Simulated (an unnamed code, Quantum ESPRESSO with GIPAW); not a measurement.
# Li3AlH6: from the crystal structure to its NMR spectrum, part 2 of 2

The task is to compute the NMR parameters of Li3AlH6 site by site.

Quantum ESPRESSO with GIPAW; PBEsol.

So far. Step 3 (Magnetic response): An axis of order three or more runs through Al(1) and Al(2), so two principal values coincide and the skew is ±1. In this run the largest span is that of Al(2) (site symmetry -3), with principal values 598.7, 606.5 and 606.5 ppm.

## (4) Field gradients

Level of this step: DFT, PBEsol, plane-wave PAW, default files, scalar-relativistic, field gradients (unnamed code).

7Li, 2H and 27Al have a quadrupole moment, which couples to the field gradient and broadens the lines. The gradient is a property of the ground-state density and needs no response; it is taken from a second code that counts the whole PAW charge. C_Q = eQV_zz/h, with Q = -0.0401 barn for 7Li, 0.00285783 barn for 2H, 0.1466 barn for 27Al.

This step: DFT, PBEsol, plane-wave PAW, default files (PAW set soft_2), scalar-relativistic, field gradients (unnamed code), on the same atoms.

input.yaml reads:

```yaml
crystal:
  lattice:
    - [4.035585, 2.3299460861, 3.171]
    - [-4.035585, 2.3299460861, 3.171]
    - [0.0, -4.6598921722, 3.171]
  atoms:
    - { symbol: Al, position: [0.0, 0.0, 0.0] }
    - { symbol: Al, position: [0.5, 0.5, 0.5] }
    - { symbol: Li, position: [0.4381062435, 0.9314459021, 0.7511295203] }
    - { symbol: Li, position: [0.9314459021, 0.7511295203, 0.4381062435] }
    - { symbol: Li, position: [0.7511295203, 0.4381062435, 0.9314459021] }
    - { symbol: Li, position: [0.5618937565, 0.0685540979, 0.2488704797] }
    - { symbol: Li, position: [0.0685540979, 0.2488704797, 0.5618937565] }
    - { symbol: Li, position: [0.2488704797, 0.5618937565, 0.0685540979] }
    - { symbol: H, position: [0.588843032, 0.795450857, 0.4516928553] }
    - { symbol: H, position: [0.795450857, 0.4516928553, 0.588843032] }
    - { symbol: H, position: [0.4516928553, 0.588843032, 0.795450857] }
    - { symbol: H, position: [0.411156968, 0.204549143, 0.5483071447] }
    - { symbol: H, position: [0.204549143, 0.5483071447, 0.411156968] }
    - { symbol: H, position: [0.5483071447, 0.411156968, 0.204549143] }
    - { symbol: H, position: [0.9274315398, 0.704572567, 0.0684424873] }
    - { symbol: H, position: [0.704572567, 0.0684424873, 0.9274315398] }
    - { symbol: H, position: [0.0684424873, 0.9274315398, 0.704572567] }
    - { symbol: H, position: [0.0725684602, 0.295427433, 0.9315575127] }
    - { symbol: H, position: [0.295427433, 0.9315575127, 0.0725684602] }
    - { symbol: H, position: [0.9315575127, 0.0725684602, 0.295427433] }
kpoints:
  mp_grid: { grid: [3, 3, 3] }
scf:
  occupations: { method: fixed }
hamiltonian:
  xc: pbesol
output:
  forces: false
  stress: false
  efg:
    quadrupole_moments_barn: { Al: 0.1466, Li: -0.0401, H: 0.00285783 }
  write_density: true
  write_potential: true
  elf: true
  volumetric_format: npy
```

Launch:

```
dft run input.yaml --threads 8 --pin off --max-ram 16384MiB --backend cpu --events-out ev --progress --plain --runs-dir out
```

What it wrote:

```text
[... set-up, SCF cycles and energies left out ...]
--- PAW observables at the nuclei: V_zz in 10²¹ V/m², potentials from the cell's mean, atoms counted from 1 ---
  atom   1  Al V_zz =    +0.664852   η = 0.0000   by run symmetry: allowed   C_q = +2.3567 MHz
  atom   2  Al V_zz =    -0.419038   η = 0.0000   by run symmetry: allowed   C_q = -1.4854 MHz
  atom   3  Li V_zz =    -0.045114   η = 0.5192   by run symmetry: allowed   C_q = +0.0437 MHz
  atom   4  Li V_zz =    -0.045114   η = 0.5192   by run symmetry: allowed   C_q = +0.0437 MHz
  atom   5  Li V_zz =    -0.045114   η = 0.5192   by run symmetry: allowed   C_q = +0.0437 MHz
  atom   6  Li V_zz =    -0.045114   η = 0.5192   by run symmetry: allowed   C_q = +0.0437 MHz
  atom   7  Li V_zz =    -0.045114   η = 0.5192   by run symmetry: allowed   C_q = +0.0437 MHz
  atom   8  Li V_zz =    -0.045114   η = 0.5192   by run symmetry: allowed   C_q = +0.0437 MHz
  atom   9  H  V_zz =    +0.580190   η = 0.2508   by run symmetry: allowed   C_q = +0.0401 MHz
  atom  10  H  V_zz =    +0.580190   η = 0.2508   by run symmetry: allowed   C_q = +0.0401 MHz
  atom  11  H  V_zz =    +0.580190   η = 0.2508   by run symmetry: allowed   C_q = +0.0401 MHz
  atom  12  H  V_zz =    +0.580190   η = 0.2508   by run symmetry: allowed   C_q = +0.0401 MHz
  atom  13  H  V_zz =    +0.580190   η = 0.2508   by run symmetry: allowed   C_q = +0.0401 MHz
  atom  14  H  V_zz =    +0.580190   η = 0.2508   by run symmetry: allowed   C_q = +0.0401 MHz
  atom  15  H  V_zz =    +0.579931   η = 0.1113   by run symmetry: allowed   C_q = +0.0401 MHz
  atom  16  H  V_zz =    +0.579931   η = 0.1113   by run symmetry: allowed   C_q = +0.0401 MHz
  atom  17  H  V_zz =    +0.579931   η = 0.1113   by run symmetry: allowed   C_q = +0.0401 MHz
  atom  18  H  V_zz =    +0.579931   η = 0.1113   by run symmetry: allowed   C_q = +0.0401 MHz
  atom  19  H  V_zz =    +0.579931   η = 0.1113   by run symmetry: allowed   C_q = +0.0401 MHz
  atom  20  H  V_zz =    +0.579931   η = 0.1113   by run symmetry: allowed   C_q = +0.0401 MHz
--- Band table (eV; the first three rows and the last of 6) ---
  k-point 0: bands = ["-43.2347", "-43.2247", "-43.2247", "-43.2207", "-43.2207", "-43.2159", "-6.6111", "-5.1202", "-2.6615", "-2.6615", "-2.6089", "-1.6444", "-1.6444", "-1.2900", "-1.2900", "-1.1242", "-0.4038", "-0.4038", "4.1310", "5.2575", "5.2718", "5.2718", "5.6354", "6.2403", "6.2403", "7.2505", "7.8719", "7.8719", "8.5988", "8.5988", "8.6051", "9.3460", "10.5780", "11.2237", "11.2237", "11.4112", "11.4112", "12.7806"]
  k-point 1: bands = ["-43.2325", "-43.2278", "-43.2236", "-43.2215", "-43.2190", "-43.2168", "-6.2921", "-5.5277", "-2.9525", "-2.5442", "-2.4593", "-2.1159", "-1.6714", "-1.5521", "-1.2836", "-0.8676", "-0.2104", "0.0685", "4.6951", "4.9491", "5.1452", "5.6267", "5.7177", "6.2086", "6.6931", "6.9391", "7.1729", "8.2576", "8.3099", "9.2156", "9.7596", "10.1127", "10.2864", "10.5550", "11.1735", "11.5988", "11.8079", "11.9647"]
  k-point 2: bands = ["-43.2309", "-43.2279", "-43.2237", "-43.2228", "-43.2186", "-43.2174", "-6.0108", "-5.5800", "-3.5814", "-3.0822", "-2.3019", "-2.2085", "-1.9786", "-1.3064", "-1.0232", "-0.5431", "0.0694", "0.5084", "4.2549", "4.7341", "4.8924", "5.9666", "6.1555", "6.6646", "7.2832", "7.4918", "7.6303", "8.2504", "8.5183", "8.9496", "9.1235", "9.2484", "9.8203", "10.6888", "11.1731", "11.4632", "11.5791", "11.9297"]
  k-point 5: bands = ["-43.2291", "-43.2274", "-43.2259", "-43.2212", "-43.2192", "-43.2184", "-5.8058", "-5.5143", "-3.2985", "-3.2397", "-3.0933", "-2.5455", "-2.3115", "-2.0950", "-0.0461", "0.1071", "0.5092", "0.6086", "4.7665", "5.3631", "5.5297", "5.8732", "6.6168", "6.7916", "7.0469", "7.1868", "7.5439", "7.6455", "8.2669", "8.4409", "8.9636", "9.1060", "9.7651", "10.2149", "10.3425", "10.8474", "11.1233", "11.2955"]

[the lines on potentials at the nuclei are left out]
```

Run time: 0.66 s. Hardware: 8 threads of Arm Neoverse V2, shared host; peak memory 0.49 GiB; 3 s of CPU time.

The same from gipaw.x, job efg, which warns that it leaves out the neighbours' augmentation charge. V_zz in 10²¹ V/m²:

```csv
site,unnamed code,gipaw.x,"η_Q, first","η_Q, second"
Al(1),0.665,0.457,0.00,0.00
Al(2),-0.419,-0.260,0.00,0.00
Li,-0.045,0.081,0.52,0.10
H(1),0.580,-0.521,0.25,0.80
H(2),0.580,0.514,0.11,0.26
```

Among gradients over 0.05 the ratio is farthest from one on Li, even in sign; the first column is used below.

Among nuclei of half-integer spin the second-order effect is largest for 27Al on Al(1) (spin 5/2, C_Q 2.36 MHz): at 9.4 T it moves the centre of gravity of the MAS line by -3.1 ppm from δ_iso, and by a quarter of that at twice the field, by δ_Q = −(3/40)(C_Q/ν0)²(1 + η²/3)[I(I+1) − 3/4]/[I²(2I−1)²] × 10⁶ ppm with ν0 = 104.4 MHz.

## (5) From shieldings to shifts

Spectra are read against a reference compound, and shifts rise as shieldings fall. A slope other than one corrects for the functional's tendency to overstate or understate differences of shielding. For ¹H and ⁷Li, with little paramagnetic shielding, slope and scatter come mostly from geometry, vibration and the shape term.

Shifts follow from reference lines fitted to measured solids with this functional and these files. 7Li: δ = (87.45 − σ), zero at aqueous Li+, fitted to 8 measured values, from Li2CO3, Li2O, Li2S, Li2Si2O5, LiBr, LiCl, LiF and LiPF6, with a scatter of 0.96 ppm r.m.s., with σ taken with the shape term of a sphere (2.3 ppm here); 1H: δ = (29.71 − σ) / 1.204, zero at TMS, fitted to 11 measured values, from Ca(BH4)2, Ca(OH)2, CsH2PO4, LiBH4, LiH, MgH2, NaH, NaOH and NH4H2PO4, with a scatter of 0.61 ppm r.m.s., with σ taken with the shape term of a sphere (2.3 ppm here). Kinds of site that fitted badly were split off after the misses were seen, so the scatter is that of the points kept.

Covalently bonded atoms count as neighbours within 1.18 times the sum of their radii. Otherwise a cation's neighbours lie within 1.2 times its shortest bond (1.3 for large cations, each anion's radius taken off where they differ), and an anion's are the cations that count it.

```csv
site,atom no.,atoms in cell,surroundings,bonds (Å),δ_iso (ppm),C_Q (MHz),η_Q
Al(1),1,1,AlH6,1.759,-,2.36,0.00
Al(2),2,1,AlH6,1.757,-,-1.49,0.00
Li,3,6,LiH6,1.91 to 2.09,-2.28,0.044,0.52
H(1),9,6,bound to Al,1.757,4.49,0.040,0.25
H(2),15,6,bound to Al,1.759,4.38,0.040,0.11
```

The 2 Al sites spread over 1.5 ppm in shielding, from Al(1) (least shielded) to Al(2). The 2 H sites spread over 0.14 ppm in shielding, from H(1) (least shielded) to H(2).

Simulated spectrum, 7Li fast MAS, 18.8 T (311.1 MHz), central transition to second order, lines broadened by 0.5 ppm; rigid lattice, with dipolar and J couplings and satellite transitions left out: a single narrow line at -2.27 ppm.

Simulated spectrum, 1H MAS at 62.5 kHz, 9.4 T (400.2 MHz), lines broadened by 0.5 ppm; rigid lattice, with dipolar and J couplings left out: a single narrow line at 4.43 ppm.

At this broadening the 2 sites give 1 resolved isotropic line.

## (6) Summary of results

* 7Li shift: -2.28 ppm
* 7Li size of C_Q: 0.044 MHz
* 1H shift: 4.49, 4.38 ppm
* 2H size of C_Q: 0.040, 0.040 MHz
* 27Al shielding without shape term: 602.4, 603.9 ppm
* 27Al size of C_Q: 2.36, 1.49 MHz

**Reading.** 7Li has one site (LiH6), with isotropic shift -2.28 ppm and C_Q 0.04 MHz. 1H has 2 sites, in the ratio 1:1: H(1) (bound to Al) at a shift of 4.49 and H(2) (bound to Al) at a shift of 4.38 ppm. The closest two lie 0.11 ppm apart, less than the scatter of the reference line; errors within one crystal cancel in part, but their order is not certain. No sound run at another cutoff or mesh is at hand, so convergence rests on the f-sum rule and on experience with these files. Hydrogen's values are less sure: spans of ¹H carry errors of some ppm on PAW files, the bulk susceptibility matters on its narrow scale, and it is treated as a fixed classical nucleus at 0 K. This build of gipaw.x prints that it is not audited and that its numbers are no references by themselves. It also reports spline_ps as false although the input sets it; why was not traced. The sphere term behind these shifts is unreliable in hexagonal and trigonal cells, by up to a few ppm. 1 further run of this session failed or came with warnings and is not shown (1 crashed).

[Banner, clock, file and message-heading lines were taken out of the pw.x and gipaw.x logs.]

[Logs are printed without paths, hosts, clocks, repeated set-up lines and the standing remarks that a program may print on its own settings, such as how far it seeks lower states.]

[Hosts, paths, dates, database ids (printed as entryN), source tags and the programs' standing remarks are cut or masked in the printed files.]

[Where no reference line passes its bar on scatter, no shift is given, so a measured shift of this compound may stand uncompared.]

[This study's Quantum ESPRESSO runs used a patched development version (8.0dev).]
